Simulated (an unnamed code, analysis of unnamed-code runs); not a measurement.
# Charge state 0 of V_O (F centre) in MgO (Fm-3m)

How does the lattice of MgO (Fm-3m) respond to V_O (F centre) at charge 0, and which states lie at the filling edge? The model is a cell of 64 host atoms with 1 O taken out.

Program: the unnamed code. Level of theory: plane-wave PAW DFT, LDA; relaxation and single points of a defect supercell. Results are calculated unless marked as measured.

### Step 1. The starting structure

The cell holds 63 atoms: 32 Mg and 31 O. Cell: a = 8.318 Å, b = 8.318 Å, c = 8.318 Å, α = 90.0°, β = 90.0°, γ = 90.0°. It derives from MgO (space group Fm-3m). Nearest the centre at fractional (0.250, 0.500, 0.500): Mg12 at 2.08 Å, Mg27 at 2.08 Å, Mg28 at 2.08 Å, Mg19 at 2.08 Å, Mg25 at 2.08 Å, Mg56 at 2.08 Å, O14 at 2.94 Å, O8 at 2.94 Å.

As a file:

```xyz
63
Lattice="8.3183 0.0000 0.0000 0.0000 8.3183 0.0000 0.0000 0.0000 8.3183" Properties=species:S:1:pos:R:3 pbc="T T T"
Mg    0.0000    0.0000    0.0000
Mg    0.0000    2.0796    2.0796
Mg    2.0796    0.0000    2.0796
Mg    2.0796    2.0796    0.0000
O     0.0000    0.0000    2.0796
O     0.0000    2.0796    0.0000
O     2.0796    0.0000    0.0000
O     2.0796    2.0796    2.0796
Mg    0.0000    0.0000    4.1592
Mg    0.0000    2.0796    6.2388
Mg    2.0796    0.0000    6.2388
Mg    2.0796    2.0796    4.1592
O     0.0000    0.0000    6.2388
O     0.0000    2.0796    4.1592
O     2.0796    0.0000    4.1592
O     2.0796    2.0796    6.2388
Mg    0.0000    4.1592    0.0000
Mg    0.0000    6.2388    2.0796
Mg    2.0796    4.1592    2.0796
Mg    2.0796    6.2388    0.0000
O     0.0000    4.1592    2.0796
O     0.0000    6.2388    0.0000
O     2.0796    4.1592    0.0000
O     2.0796    6.2388    2.0796
Mg    0.0000    4.1592    4.1592
Mg    0.0000    6.2388    6.2388
Mg    2.0796    4.1592    6.2388
Mg    2.0796    6.2388    4.1592
O     0.0000    4.1592    6.2388
O     0.0000    6.2388    4.1592
O     2.0796    6.2388    6.2388
Mg    4.1592    0.0000    0.0000
Mg    4.1592    2.0796    2.0796
Mg    6.2388    0.0000    2.0796
Mg    6.2388    2.0796    0.0000
O     4.1592    0.0000    2.0796
O     4.1592    2.0796    0.0000
O     6.2388    0.0000    0.0000
O     6.2388    2.0796    2.0796
Mg    4.1592    0.0000    4.1592
Mg    4.1592    2.0796    6.2388
Mg    6.2388    0.0000    6.2388
Mg    6.2388    2.0796    4.1592
O     4.1592    0.0000    6.2388
O     4.1592    2.0796    4.1592
O     6.2388    0.0000    4.1592
O     6.2388    2.0796    6.2388
Mg    4.1592    4.1592    0.0000
Mg    4.1592    6.2388    2.0796
Mg    6.2388    4.1592    2.0796
Mg    6.2388    6.2388    0.0000
O     4.1592    4.1592    2.0796
O     4.1592    6.2388    0.0000
O     6.2388    4.1592    0.0000
O     6.2388    6.2388    2.0796
Mg    4.1592    4.1592    4.1592
Mg    4.1592    6.2388    6.2388
Mg    6.2388    4.1592    6.2388
Mg    6.2388    6.2388    4.1592
O     4.1592    4.1592    6.2388
O     4.1592    6.2388    4.1592
O     6.2388    4.1592    4.1592
O     6.2388    6.2388    6.2388
```

The host's dielectric constants go in as inputs: 3.25 for the electrons alone, 10.37 with the ions, from a response run on this crystal (DFPT, PBEsol) at that run's own cell.

The cell's shortest repeat is 8.3 Å.

### Step 2. Relaxation, LDA

Random displacements of about 0.05 Å break the site symmetry at the start, so that the relaxation can reach a distorted minimum if there is one. Forces are taken at the zone centre alone.

The input, q0.relax_smeared/input.yaml:

```yaml
crystal:
  lattice:
    - [4.15917207, 0.0, 0.0]
    - [0.0, 4.15917207, 0.0]
    - [0.0, 0.0, 4.15917207]
  atoms:
    - { symbol: Mg, position: [0.0, 0.0, 0.0] }
    - { symbol: Mg, position: [0.0, 0.5, 0.5] }
    - { symbol: Mg, position: [0.5, 0.0, 0.5] }
    - { symbol: Mg, position: [0.5, 0.5, 0.0] }
    - { symbol: O, position: [0.0, 0.0, 0.5] }
    - { symbol: O, position: [0.0, 0.5, 0.0] }
    - { symbol: O, position: [0.5, 0.0, 0.0] }
    - { symbol: O, position: [0.5, 0.5, 0.5] }
  supercell: [2, 2, 2]
  defects: [{ vacancy: 30 }]
basis:
  ecutwfc: 420
  xc_grid: 2
hamiltonian:
  xc: lda
kpoints:
  mp_grid: { grid: [1, 1, 1] }
scf:
  occupations: { method: fermi_dirac, width: 0.01 }
  max_iter: 80
output:
  forces: true
  charged_corrections: { epsilon: 3.25, static_epsilon: 10.37 }
relax:
  f_tol: 0.01
  max_steps: 80
  random_displacement: { amplitude: 0.05, seed: 8 }
checkpoint:
  write: "../q0.relax_smeared.run"
  compress: false
  write_wavefunctions: true
  write_every: 100000
```

On the command line:

```console
$ dft run input.yaml --threads 4 --pin off --max-ram 7536MiB --backend cpu --events-out ev --progress --plain --runs-dir out
```

Numbers of over 12 decimals in the logs are rounded to 6 here.

Output:

```text
[... repeated set-up lines and file paths are left out, and long positions are rounded to six places ...]
Engine: dft, x86_64-unknown-linux-gnu
Pseudopotentials: kind: paw
Pseudopotential: Mg, paw, valence charge 10, recommended cutoff 420 eV (normal), Mg.paw
Pseudopotential: O, paw, valence charge 6, recommended cutoff 420 eV (normal), O.paw
Functional definition: SPW92
  exchange = slater_x
  correlation = pw_c
Crystal: 63 atoms, lattice volume = 575.587 Å³
Basis set: ecut = 420 eV, 11123 PW (Γ), exchange–correlation on 120×120×120 points (8 copies of the dense FFT grid, shifted against one another)
Bands: 316, of which v1, the nominal top of the filled ones, is band 253 counted from 1 (252 counted from 0)
Symmetry: 1 space group operations
k-points: 1
Non-local potential: Mg, projectors of the file, l = 0: 3, l = 1: 2, l = 2: 1
Non-local potential: O, projectors of the file, l = 0: 2, l = 1: 2, l = 2: 1
PAW form: soft (Blöchl's): semilocal exchange-correlation on the pseudo side does not see the compensation charge
PAW frozen core: Mg, regenerated for the run's functional, and the local potential with it (the file was generated under x = pbe(κ = 0.804, μ = 0.219515), c = pbe(β = 0.066725))
PAW frozen core: O, regenerated for the run's functional, and the local potential with it (the file was generated under x = pbe(κ = 0.804, μ = 0.219515), c = pbe(β = 0.066725))
PAW one-centre angular grid: Mg, 110 points (default); XC on 64 Gauss nodes
PAW one-centre angular grid: O, 110 points (default); XC on 64 Gauss nodes
Initial density: superposition of atomic densities (neutral atoms: chi_scale 0, normalization atom), corrected by the library's trained network
Initial wavefunctions: pseudopotential atomic-orbital guess
Functional: x = slater, c = lda
SCF iter   1: F=—  HF=-78161.558949 eV  |F-HF|=—  |Δ(HF+E_count)|=         —  Δρ=1.74e-2  dr2=1.36e0  ethr=1.77e-3  ⟨swp⟩=6.0  Hψ=1220  notcnv=0  defer=6
preconditioner: auto → Resta (q_TF=auto, 2.670 Å⁻¹)  ε∞=3.4  [insulator: Δε(μ)=3.070 eV  Ē_g=15.656 eV  σ=0.010 eV  W_gap=1.00  n_scr=178 (ndim 8)  ℏωp=24.5 eV  f_vac=0.000  D(μ)=0.00/eV (n_scr^D=0)  ε∞_Penn≈3.4]
SCF iter   2: F=—  HF=-78161.052130 eV  |F-HF|=—  |Δ(HF+E_count)|=   5.07e-1  Δρ=4.55e-3  dr2=4.49e-2  ethr=2.69e-4  ⟨swp⟩=2.0  Hψ=492  notcnv=0  defer=59
SCF iter   3: F=—  HF=-78161.026065 eV  |F-HF|=—  |Δ(HF+E_count)|=   2.61e-2  Δρ=1.87e-3  dr2=1.19e-2  ethr=8.87e-6  ⟨swp⟩=2.0  Hψ=514  notcnv=0  defer=59
SCF iter   4: F=—  HF=-78161.022203 eV  |F-HF|=—  |Δ(HF+E_count)|=   3.86e-3  Δρ=4.35e-4  dr2=5.91e-4  ethr=2.36e-6  ⟨swp⟩=3.0  Hψ=514  notcnv=0  defer=59
SCF iter   5: F=—  HF=-78161.023164 eV  |F-HF|=—  |Δ(HF+E_count)|=   9.62e-4  Δρ=1.76e-4  dr2=1.25e-4  ethr=1.17e-7  ⟨swp⟩=2.0  Hψ=381  notcnv=0  defer=59
SCF iter   6: F=—  HF=-78161.023133 eV  |F-HF|=—  |Δ(HF+E_count)|=   3.09e-5  Δρ=3.91e-5  dr2=5.55e-6  ethr=2.47e-8  ⟨swp⟩=2.0  Hψ=382  notcnv=0  defer=59
SCF iter   7: F=-78161.023133 eV  HF=-78161.023133 eV  |F-HF|=2.43e-7  |Δ(HF+E_count)|=   4.75e-7  Δρ=7.47e-6  dr2=2.92e-7  ethr=4.94e-10  ⟨swp⟩=3.0  Hψ=826  notcnv=0
SCF 1 converged in 7 iterations: F = -78161.023133 eV  dr2 = 2.92e-7
  greatest PAW one-centre occupation: 1.001 electrons in one spin orbital (limit 2), on the Mg atom at site 33 (counted from 0), in its partial waves of l = 1
relax step   1: F+E_penalty+E_count = -78161.02313263 eV  Δ(F+E_penalty+E_count) = +0.000e0 eV  max|allowed force component| = 9.813e-1 eV/Å  Δτ_max = 0.0000 Å  (7 SCF iters, dr2 threshold 2.50e-6 eV, accepted)
[... the SCF cycles and remarks between the steps are left out from here to the last step ...]
relax step   2: F+E_penalty+E_count = -78161.68286924 eV  Δ(F+E_penalty+E_count) = -6.597e-1 eV  max|allowed force component| = 5.739e-1 eV/Å  Δτ_max = 0.0389 Å  (5 SCF iters, dr2 threshold 6.02e-5 eV, accepted)
relax step   3: F+E_penalty+E_count = -78162.06543362 eV  Δ(F+E_penalty+E_count) = -3.826e-1 eV  max|allowed force component| = 1.310e-2 eV/Å  Δτ_max = 0.0479 Å  (5 SCF iters, dr2 threshold 2.06e-5 eV, accepted)
relax step   4: F+E_penalty+E_count = -78162.06544317 eV  Δ(F+E_penalty+E_count) = -9.549e-6 eV  max|allowed force component| = 1.305e-2 eV/Å  Δτ_max = 0.0000 Å  (5 SCF iters, accepted)
SCF iter   1: F=—  HF=-78162.064525 eV  |F-HF|=—  |Δ(HF+E_count)|=         —  Δρ=1.22e-4  dr2=5.44e-5  ethr=1.39e-7  ⟨swp⟩=5.0  Hψ=638  notcnv=0  defer=59
SCF iter   2: F=—  HF=-78162.065566 eV  |F-HF|=—  |Δ(HF+E_count)|=   1.04e-3  Δρ=6.54e-5  dr2=1.58e-5  ethr=1.07e-8  ⟨swp⟩=1.0  Hψ=364  notcnv=0  defer=59
SCF iter   3: F=—  HF=-78162.065562 eV  |F-HF|=—  |Δ(HF+E_count)|=   4.22e-6  Δρ=2.15e-5  dr2=1.93e-6  ethr=3.12e-9  ⟨swp⟩=2.0  Hψ=478  notcnv=0  defer=59
SCF iter   4: F=-78162.065562 eV  HF=-78162.065562 eV  |F-HF|=1.12e-8  |Δ(HF+E_count)|=   4.77e-7  Δρ=4.07e-6  dr2=5.70e-8  ethr=1.98e-11  ⟨swp⟩=3.0  Hψ=1067  notcnv=0
SCF 5 converged in 4 iterations: F = -78162.065562 eV  dr2 = 5.70e-8
relax step   5: F+E_penalty+E_count = -78162.06556174 eV  Δ(F+E_penalty+E_count) = -1.186e-4 eV  max|allowed force component| = 1.822e-3 eV/Å  Δτ_max = 0.0014 Å  (4 SCF iters, accepted)
NSCF: frozen V_eff on 1 k-points
the band table was solved once a step of the walk had ended and its energy, with any forces and stress, was formed, with the checks that follow a solve (1194 applications of the Hamiltonian). They found nothing against the state; [...]
SCF converged after 4 iterations
Free energy (F): -78162.065562 eV
Harris-Foulkes:  -78162.065562 eV  (|F-HF|=1.12e-8)
Internal energy: -78162.065562 eV  (E = F + TS)
E sigma→0 (E₀):  -78162.065562 eV
Fermi energy:    12.093790 eV
--- Per-component energies (eV) ---
  E_band       = -9275.274283
  E_kinetic    = 8009.156020
  E_local      = -50841.223976  (includes V_loc(G=0)·N_el)
  E_nonlocal   = 4610.590855
  E_hartree    = 17583.207480
  E_xc         = -3254.888842
  E_vxc        = -4201.556172  (∫ρ·V_xc dr)
  E_paw        = -13228.404183  (= ΣΔE_a)
  E_vpaw       = -2018.739469  (= ΣTr[D̂ρ^β])
  E_aug_tail   = 0.081925  (compensation charges beyond the density's cutoff)
  E_ewald      = -41048.404745
  E_core_change = 7.819905  (= ΣΔE_core)
  E_smearing   = -0.000000  (= −TS)
  E_closure    = 0.000000  (closes the sum)
  Σ components = -78162.065562   (vs F -78162.065562, Δ=0.00e0)
--- Forces (eV/Å), atoms counted from 1 ---
  atom   1  Mg     0.00025275    -0.00002775    -0.00013430
  atom   2  Mg    -0.00001632     0.00006679    -0.00007906
  [... 5 atoms left out ...]
  atom   8  O     -0.00013390    -0.00078797    -0.00114811
  [... 3 atoms left out ...]
  atom  12  Mg     0.00030181     0.00154415    -0.00007192
  [... 1 atom left out ...]
  atom  14  O     -0.00120848    -0.00109743     0.00006053
  [... 4 atoms left out ...]
  atom  19  Mg    -0.00003840     0.00011649     0.00114917
  [... 4 atoms left out ...]
  atom  24  O      0.00011522     0.00087770    -0.00071505
  atom  25  Mg     0.00135228    -0.00044412     0.00036310
  [... 1 atom left out ...]
  atom  27  Mg     0.00008668     0.00039626    -0.00182321
  atom  28  Mg    -0.00011965    -0.00146310     0.00044691
  [... 2 atoms left out ...]
  atom  31  O      0.00000062     0.00093383     0.00084879
  [... 24 atoms left out ...]
  atom  56  Mg    -0.00149581    -0.00060303     0.00047744
  [... 7 atoms left out ...]
  max |Σ_I F_I| component: 4.83e-5 eV/Å
--- Band table (eV) ---
  k-point 0: bands = ["-63.2913", "-63.2879", "-63.2879", "-63.2879", [... 308 left out ...] "20.3459", "20.3459", "20.4627", "20.5198"]
--- Relaxed structure (5 steps of the walk, 5 accepted, 0 SCFs on fresh bases) ---
  F+E_penalty+E_count = -78162.06556174 eV   max|allowed force component| = 1.822e-3 eV/Å
  atoms:
    - { symbol: Mg, position: [-0.000679, 0.000434, -0.000366] }
    - { symbol: Mg, position: [-0.000630, 0.250451, 0.249651] }
    [... 5 atoms left out ...]
    - { symbol: O, position: [0.249355, 0.250128, 0.249329] }
    [... 3 atoms left out ...]
    - { symbol: Mg, position: [0.249351, 0.247979, 0.499634] }
    [... 1 atom left out ...]
    - { symbol: O, position: [-0.000948, 0.250132, 0.499632] }
    [... 4 atoms left out ...]
    - { symbol: Mg, position: [0.249353, 0.500432, 0.247183] }
    [... 4 atoms left out ...]
    - { symbol: O, position: [0.249352, 0.750740, 0.249326] }
    - { symbol: Mg, position: [-0.003100, 0.500441, 0.499628] }
    [... 1 atom left out ...]
    - { symbol: Mg, position: [0.249353, 0.500432, 0.752092] }
    - { symbol: Mg, position: [0.249355, 0.752889, 0.499629] }
    [... 2 atoms left out ...]
    - { symbol: O, position: [0.249354, 0.750741, 0.749937] }
    [... 24 atoms left out ...]
    - { symbol: Mg, position: [0.501808, 0.500441, 0.499628] }
    [... 7 atoms left out ...]
```

Elapsed: 9.2 s, on 4 threads of Intel Xeon Platinum 8488C (Sapphire Rapids), shared host; peak memory 0.9 GiB.

Step by step:

| step | energy less that of the first step (eV) | largest force component (eV/Å) |
| --- | --- | --- |
| 1 | 0.0000 | 0.9813 |
| 2 | -0.6597 | 0.5739 |
| 3 | -1.0423 | 0.0131 |
| 4 | -1.0423 | 0.0131 |
| 5 | -1.0424 | 0.0018 |

The atoms that moved most (Å, from the sites as typed, ahead of the random displacement, the mean shift of all atoms taken out):

| atom | dx | dy | dz | length |
| --- | --- | --- | --- | --- |
| Mg27 | 0.000 | 0.000 | 0.020 | 0.020 |
| Mg12 | 0.000 | -0.020 | 0.000 | 0.020 |
| Mg56 | 0.020 | 0.000 | 0.000 | 0.020 |
| Mg28 | 0.000 | 0.020 | 0.000 | 0.020 |
| Mg25 | -0.020 | 0.000 | 0.000 | 0.020 |
| Mg19 | 0.000 | 0.000 | -0.020 | 0.020 |

The largest force component ends at 0.0018 eV/Å, within the tolerance of 0.01 eV/Å. The energy fell by 1.04 eV, counted from the randomly displaced start.

The atoms nearest to the centre after the run:

| atom | distance (Å) |
| --- | --- |
| Mg56 | 2.095 |
| Mg12 | 2.096 |
| Mg27 | 2.097 |
| Mg19 | 2.103 |
| Mg28 | 2.104 |
| Mg25 | 2.105 |
| O45 | 2.938 |
| O60 | 2.939 |
| O16 | 2.940 |
| O52 | 2.943 |
| O61 | 2.943 |
| O8 | 2.944 |
| O31 | 2.945 |
| O14 | 2.946 |
| O29 | 2.946 |
| O24 | 2.949 |

(Continued in part 2 of 2.)

[Logs are printed without paths, hosts, clocks, repeated set-up lines and the standing remarks that a program may print on its own settings, such as how far it seeks lower states.]

[Hosts, paths, dates, database ids (printed as entryN), source tags and the programs' standing remarks are cut or masked in the printed files.]

[A defect's name tells the site on which it was built; relaxed atoms can leave that site.]

[For some hosts the program warned that the k-mesh of the response run may be too coarse for force constants and the static dielectric constant; such warnings are not shown here.]
